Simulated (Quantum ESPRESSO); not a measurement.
# λ and ρ(T) of Zn (P6_3/mmc) from pw.x, ph.x and EPW, part 4 of 6

How strongly do phonons scatter the electrons of Zn (P6_3/mmc), and how dense must the meshes be?

Quantum ESPRESSO 7.5; DFT PBE, scalar-relativistic, plane waves, PseudoDojo 0.4.1 norm-conserving pseudopotentials.

So far, coupling constant λ: step 8 (coupling and Tc: fine k 16×16×8, q 8×8×4, width 0.15 eV …) 1.18. Also resistivity at 300 K (μΩ cm): step 9 (resistivity: fine k 20×20×8, q 10×10×4, adaptive width …) 6.59.

### 10. Coupling and Tc, input with a fault, fine q mesh 14×14×6, fine mesh 14×14×6

Another input is tried.

The input, bad.in:

```
--
 &inputepw
    prefix='x',
    outdir='./tmp',
    dvscf_dir='./save',
    elph=.true.,
    etf_mem=1,
    nbndsub=18,
    bands_skipped='exclude_bands = 1-8',
    use_ws=.true.,
    vme='wannier',
    asr_typ='crystal',
    nk1=9,
    nk2=9,
    nk3=6,
    nq1=3,
    nq2=3,
    nq3=2,
    amass(1)=65.38,
    epwwrite=.false.,
    epwread=.true.,
    wannierize=.false.,
    nkf1=14,
    nkf2=14,
    nkf3=6,
    nqf1=14,
    nqf2=14,
    nqf3=6,
    mp_mesh_k=.true.,
    ephwrite=.true.,
    eliashberg=.true.,
    liso=.true.,
    limag=.true.,
    tc_linear=.true.,
    tc_linear_solver='lapack',
    fsthick=0.4,
    degaussw=0.6,
    degaussq=0.5,
    nqstep=500,
    muc=0.13,
    wscut=0.3,
    nsiter=500,
    nstemp=7,
    temps=0.5 1.0 2.0 4.0 8.0 16.0 32.0,
 /
```

Command:

```sh
> OMP_NUM_THREADS=1 mpirun -n 8 epw.x -nk 8 -in bad.in > bad.out
```

The log of the run:

```text
[banner, memory and clock lines left out]
``:oss/
                           `.+s+.     .+ys--yh+     `./ss+.
                          -sh//yy+`   +yy   +yy    -+h+-oyy
                          -yh- .oyy/.-sh.   .syo-.:sy-  /yh
                 `.-.`    `yh+   -oyyyo.     `/syys:    oys      `.`
               `/+ssys+-` `sh+      `                   oys`   .:osyo`
               -yh- ./syyooyo`                          .sys+/oyo--yh/
               `yy+    .-:-.                             `-/+/:`  -sh-
                /yh.                                              oys
          ``..---hho---------`   .---------..`      `.-----.`    -hd+---.
       `./osmNMMMMMMMMMMMMMMMs. +NNMMMMMMMMNNmh+.   yNMMMMMNm-  oNMMMMMNmo++:`
       +sy--/sdMMMhyyyyyyyNMMh- .oyNMMmyyyyyhNMMm+` -yMMMdyyo:` .oyyNMMNhs+syy`
       -yy/   /MMM+.`-+/``mMMy-   `mMMh:`````.dMMN:` `MMMy-`-dhhy```mMMy:``+hs
        -yy+` /MMMo:-mMM+`-oo/.    mMMh:     `dMMN/`  dMMm:`dMMMMy..MMMo-.+yo`
         .sys`/MMMMNNMMMs-         mMMmyooooymMMNo:   oMMM/sMMMMMM++MMN//oh:
          `sh+/MMMhyyMMMs- `-`     mMMMMMMMMMNmy+-`   -MMMhMMMsmMMmdMMd/yy+
    `-/+++oyy-/MMM+.`/hh/.`mNm:`   mMMd+/////:-.`      NMMMMMd/:NMMMMMy:/yyo/:.`
   +os+//:-..-oMMMo:--:::-/MMMo. .-mMMd+---`           hMMMMN+. oMMMMMo. `-+osyso:`
   syo     `mNMMMMMNNNNNNNNMMMo.oNNMMMMMNNNN:`         +MMMMs:`  dMMMN/`     ``:syo
   /yh`     :syyyyyyyyyyyyyyyy+.`+syyyyyyyyo:`         .oyys:`   .oyys:`        +yh
   -yh-        ````````````````    `````````              ``        ``          oys
   -+h/------------------------::::::::://////++++++++++++++++++++++///////::::/yd:
   shdddddddddddddddddddddddddddddhhhhhhhhyyyyyssssssssssssssssyyyyyyyhhhhhhhddddh`
 Lee, H., Poncé, S., Bushick, K., Hajinazar, S., Lafuente-Bartolome, J.,Leveillee, J.,
    Lian, C., Lihm, J., Macheda, F., Mori, H., Paudyal, H., Sio, W., Tiwari, S.,
 Zacharias, M., Zhang, X., Bonini, N., Kioupakis, E., Margine, E.R., and Giustino F.,
                                                     npj Comput Mater 9, 156 (2023)
     Program EPW v.6.0
 %%%%%%%%%%%%%%%%%%%%%%%%%%%%%%%%%%%%%%%%%%%%%%%%%%%%%%%%%%%%%%%%%%%%%%%%%%%%%%
     Error in routine readin (1):
      degaussw too close to fsthick
 %%%%%%%%%%%%%%%%%%%%%%%%%%%%%%%%%%%%%%%%%%%%%%%%%%%%%%%%%%%%%%%%%%%%%%%%%%%%%%
     stopping ...
MPI_ABORT was invoked on rank 0 in communicator MPI_COMM_WORLD
  Proc: [[9176,1],0]
  Errorcode: 1
You may or may not see output from other processes, depending on
exactly when Open MPI kills them.
prterun has exited due to process rank 0 with PID 0 on node (host) calling
"abort". This may have caused other processes in the application to be
terminated by signals sent by prterun (as reported here).
```

Elapsed: 0.51 s, on 8 MPI ranks of Arm Neoverse V2, shared host.

The input was rejected at the start.

The program's message: “Error in routine readin (1): degaussw too close to fsthick”

The fault put into the input: a delta width larger than the window.

### 11. Resistivity: fine k 26×26×12, q 13×13×6, adaptive width, window 0.32 eV

At these temperatures only states within a few k_B T of the Fermi level carry current, so the mesh must be dense; it is refined.

The input, bte-2.in:

```
--
 &inputepw
    prefix='x',
    outdir='./tmp',
    dvscf_dir='./save',
    elph=.true.,
    etf_mem=1,
    nbndsub=18,
    bands_skipped='exclude_bands = 1-8',
    use_ws=.true.,
    vme='wannier',
    asr_typ='crystal',
    nk1=9,
    nk2=9,
    nk3=6,
    nq1=3,
    nq2=3,
    nq3=2,
    amass(1)=65.38,
    epwwrite=.false.,
    epwread=.true.,
    wannierize=.false.,
    nkf1=26,
    nkf2=26,
    nkf3=12,
    nqf1=13,
    nqf2=13,
    nqf3=6,
    mp_mesh_k=.true.,
    scattering=.true.,
    iterative_bte=.true.,
    epmatkqread=.false.,
    assume_metal=.true.,
    int_mob=.false.,
    carrier=.false.,
    ngaussw=-99,
    mob_maxiter=200,
    broyden_beta=0.7,
    fsthick=0.32,
    degaussw=0.0,
    nstemp=6,
    temps=150 200 273 300 400 500,
    restart=.false.,
    selecqread=.false.,
 /
```

Command:

```sh
> OMP_NUM_THREADS=1 mpirun -n 8 epw.x -nk 8 -in bte-2.in > bte-2.out
```

The log of the run:

```text
[the first part of the log is left out]
     =============================================================================================
     Start solving iterative Boltzmann Transport Equation
     =============================================================================================
     Iteration number:         1
     =============================================================================================
       Temp     Fermi        DOS        Population SR                 Conductivity
        [K]      [eV]    [states/Ry] [carriers per cell]               [Ohm.cm]^-1
     =============================================================================================
      150.000  14.4459   0.11850E+02  -0.75495E-14    0.285546E+06    0.635231E-02    0.000000E+00
                                      -0.15987E-16    0.635231E-02    0.285546E+06    0.000000E+00
                                       0.00000E+00    0.000000E+00    0.305982E-13    0.239630E+06
      200.000  14.4473   0.86848E+01  -0.35527E-14    0.196726E+06    0.437639E-02    0.000000E+00
                                       0.25888E-17    0.437639E-02    0.196726E+06    0.244785E-13
                                       0.00000E+00    0.000000E+00    0.122393E-13    0.151299E+06
      273.000  14.4493   0.74374E+01  -0.13323E-14    0.133636E+06    0.297288E-02    0.000000E+00
                                      -0.26208E-16    0.297288E-02    0.133636E+06    0.000000E+00
                                       0.00000E+00    0.000000E+00    0.305982E-14    0.944530E+05
      300.000  14.4499   0.95215E+01  -0.17764E-14    0.119093E+06    0.264935E-02    0.000000E+00
                                       0.17807E-14    0.264935E-02    0.119093E+06    0.122393E-13
                                       0.00000E+00    0.000000E+00    0.611963E-14    0.828703E+05
      400.000  14.4524   0.12587E+02  -0.44409E-14    0.855183E+05    0.190245E-02    0.000000E+00
                                       0.77740E-19    0.190245E-02    0.855183E+05    0.000000E+00
                                       0.00000E+00    0.000000E+00    0.305982E-14    0.578502E+05
      500.000  14.4550   0.79984E+01   0.31086E-14    0.673454E+05    0.149818E-02    0.000000E+00
                                       0.45871E-15    0.149818E-02    0.673454E+05    0.611963E-14
                                       0.00000E+00    0.000000E+00    0.611963E-14    0.454036E+05
                                                      0.285546E+06    Max error
     [...]
     Iteration number:        36
     =============================================================================================
       Temp     Fermi        DOS        Population SR                 Conductivity
        [K]      [eV]    [states/Ry] [carriers per cell]               [Ohm.cm]^-1
     =============================================================================================
      150.000  14.4459   0.11850E+02   0.10658E-13    0.296456E+06    0.659501E-02    0.000000E+00
                                       0.20130E-17    0.659501E-02    0.296456E+06    0.000000E+00
                                       0.00000E+00    0.000000E+00    0.305982E-13    0.248326E+06
      200.000  14.4473   0.86848E+01  -0.39968E-14    0.204204E+06    0.454276E-02    0.000000E+00
                                       0.27345E-16    0.454276E-02    0.204204E+06    0.244785E-13
                                       0.00000E+00    0.000000E+00    0.917945E-14    0.157178E+06
      273.000  14.4493   0.74374E+01   0.35527E-14    0.139267E+06    0.309815E-02    0.000000E+00
                                      -0.17813E-14    0.309815E-02    0.139267E+06    0.000000E+00
                                       0.00000E+00    0.000000E+00    0.458972E-14    0.983323E+05
      300.000  14.4499   0.95215E+01  -0.44409E-15    0.124115E+06    0.276108E-02    0.000000E+00
                                      -0.26782E-16    0.276108E-02    0.124115E+06    0.122393E-13
                                       0.00000E+00    0.000000E+00    0.764954E-14    0.863170E+05
      400.000  14.4524   0.12587E+02  -0.22204E-14    0.892222E+05    0.198485E-02    0.000000E+00
                                       0.85482E-17    0.198485E-02    0.892222E+05    0.000000E+00
                                       0.00000E+00    0.000000E+00    0.305982E-14    0.603387E+05
      500.000  14.4550   0.79984E+01   0.88818E-15    0.704543E+05    0.156734E-02    0.000000E+00
                                       0.13629E-14    0.156734E-02    0.704543E+05    0.611963E-14
                                       0.00000E+00    0.000000E+00    0.000000E+00    0.474163E+05
                                                      0.939268E-06    Max error
```

It took 2.7 min on 8 MPI ranks.

Numbers from this step:

- resistivity at 300 K: 9.233 μΩ cm

Resistivity, by row:

| T (K) | rho_xx (μΩ cm) | rho_yy | rho_zz | relaxation-time approximation, mean of the axes (μΩ cm) |
| --- | --- | --- | --- | --- |
| 150 | 3.373 | 3.373 | 4.027 | 3.835 |
| 200 | 4.897 | 4.897 | 6.362 | 5.71 |
| 273 | 7.181 | 7.181 | 10.17 | 8.674 |
| 300 | 8.057 | 8.057 | 11.59 | 9.775 |
| 400 | 11.21 | 11.21 | 16.57 | 13.71 |
| 500 | 14.19 | 14.19 | 21.09 | 17.41 |

ρ(300 K) = 9.23 μΩ cm, mean of the axes, against 6.59 before (+40 %); the relaxation-time start gave 9.77. The largest adaptive width printed is 0.88 eV, against a window of 0.32 eV outside which no state is counted.

### 12. Coupling and Tc: fine k 26×26×12, q 13×13×6, width 0.1 eV, window 0.41 eV

The sum is repeated with other meshes, delta width and window to test it.

The input, a2f-2.in:

```
--
 &inputepw
    prefix='x',
    outdir='./tmp',
    dvscf_dir='./save',
    elph=.true.,
    etf_mem=1,
    nbndsub=18,
    bands_skipped='exclude_bands = 1-8',
    use_ws=.true.,
    vme='wannier',
    asr_typ='crystal',
    nk1=9,
    nk2=9,
    nk3=6,
    nq1=3,
    nq2=3,
    nq3=2,
    amass(1)=65.38,
    epwwrite=.false.,
    epwread=.true.,
    wannierize=.false.,
    nkf1=26,
    nkf2=26,
    nkf3=12,
    nqf1=13,
    nqf2=13,
    nqf3=6,
    mp_mesh_k=.true.,
    ephwrite=.true.,
    eliashberg=.true.,
    liso=.true.,
    limag=.true.,
    tc_linear=.true.,
    tc_linear_solver='lapack',
    fsthick=0.41,
    degaussw=0.1,
    degaussq=0.5,
    nqstep=500,
    muc=0.13,
    wscut=0.3,
    nsiter=500,
    nstemp=7,
    temps=0.5 1.0 2.0 4.0 8.0 16.0 32.0,
 /
```

Command:

```sh
> OMP_NUM_THREADS=1 mpirun -n 8 epw.x -nk 8 -in a2f-2.in > a2f-2.out
```

The log of the run:

```text
[the first part of the log is left out]
            Electron smearing (eV) =    0.100000000000000D+00
                 Fermi window (eV) =    0.410000000000000D+00
     Finish writing .ephmat files
     ===================================================================
     Memory usage:  VmHWM =       126Mb
                   VmPeak =       603Mb
     ===================================================================
     Finish writing dos file x.dos
     Finish writing phdos files x.phdos and x.phdos_proj
     ===================================================================
     Solve isotropic Eliashberg equations
     ===================================================================
     Finish reading freq file
                  Fermi level (eV) =     1.4448340628E+01
     DOS(states/spin/eV/Unit Cell) =     2.2601146167E-01
            Electron smearing (eV) =     1.0000000000E-01
                 Fermi window (eV) =     4.1000000000E-01
     Nr irreducible k-points within the Fermi shell =        80 out of       490
           2 bands within the Fermi window
     Finish reading egnv file
     Max nr of q-points =       264
     Finish reading ikmap files
     Start reading .ephmat files
     Finish reading .ephmat files
     a2f file is not found to estimate initial gap: calculating a2f files
     Finish reading a2f file
     Electron-phonon coupling strength =    0.7975400
     Estimated Tc using McMillan expression =   2.8827 K for muc =   0.1300
     Estimated Tc using Allen-Dynes modified McMillan expression =   3.0159 K
     Estimated Tc using SISSO machine learning model =   2.8964 K
     Estimated w_log =   6.6099 meV
     Estimated BCS superconducting gap using McMillan Tc =   0.4372 meV
     WARNING WARNING WARNING
     The code may crash since tempsmax =   32.000 K is larger than McMillan Tc =     2.883 K
     Start: Solving (isotropic) linearized Eliashberg equation with solver = lapack
     For the first Temp.    0.50  K
       Total number of frequency points nsiw(     1) =   1108
       Cutoff frequency wscut =     0.3001
     Superconducting transition temp. Tc is the one which has Max. eigenvalue close to 1
      -----------------------------------------------------------------
             Temp.       Max.         nsiw     wscut    Nr. of iters
             (K)       eigenvalue    (itemp)   (eV)      to Converge
      -----------------------------------------------------------------
             0.50      2.2470430     1108      0.3001        1
             1.00      1.8014418      554      0.3002        1
             2.00      1.3629398      277      0.3005        1
             4.00      0.9361099      139      0.3021        1
             8.00      0.5377948       69      0.3010        1
            16.00      0.2350515       35      0.3075        1
            32.00      0.0763619       17      0.3032        1
      -----------------------------------------------------------------
     Finish: Solving (isotropic) linearized Eliashberg equation
```

The job ended after 2.9 min (8 MPI ranks).

This step gave:

```yaml
coupling_constant_lambda: 0.7975
log_mean_phonon_energy_omega_log: 6.610 meV
density_of_states_at_the_fermi_level: 0.2260 states/eV a spin and cell
fermi_level_on_the_fine_mesh: 14.45 eV
```

The a2F has structure finer than the step of the table below, so its rows give means over 1 meV, whole bins alone (the curve runs from 0.064 to 31.7 meV). Peaks (meV: height): 4.1: 0.470, 13.6: 0.120, 17.9: 0.126, 20.4: 0.139, 26.1: 0.228.

A2F against phonon energy; means over each step:

phonon energy (meV), a2F and a bar:
```
        1      0.001 
        2      0.015 #
        3      0.095 #######
        4      0.399 ##############################
        5      0.340 ##########################
        6      0.287 ######################
        7      0.209 ################
        8      0.178 #############
        9      0.110 ########
       10      0.071 #####
       11      0.087 #######
       12      0.042 ###
       13      0.060 #####
       14      0.088 #######
       15      0.043 ###
       16      0.045 ###
       17      0.043 ###
       18      0.114 #########
       19      0.057 ####
       20      0.113 #########
       21      0.105 ########
       22      0.074 ######
       23      0.036 ###
       24      0.077 ######
       25      0.144 ###########
       26      0.205 ###############
       27      0.126 #########
       28      0.087 #######
       29      0.021 ##
       30      0.001 
       31      0.000
```

λ = 0.798 and ħω_log = 6.61 meV, against 1.18 and 7.24 with fine k 16×16×8, q 8×8×4, width 0.15 eV (-32 % in λ). The eigenvalue passes 1 near 3.6 K.

(Continued in part 5 of 6.)

[The logs of pw.x and epw.x are selected lines.]

[Logs are printed without paths, hosts, clocks, repeated set-up lines and the standing remarks that a program may print on its own settings, such as how far it seeks lower states.]

[Hosts, paths, dates, database ids (printed as entryN), source tags and the programs' standing remarks are cut or masked in the printed files.]
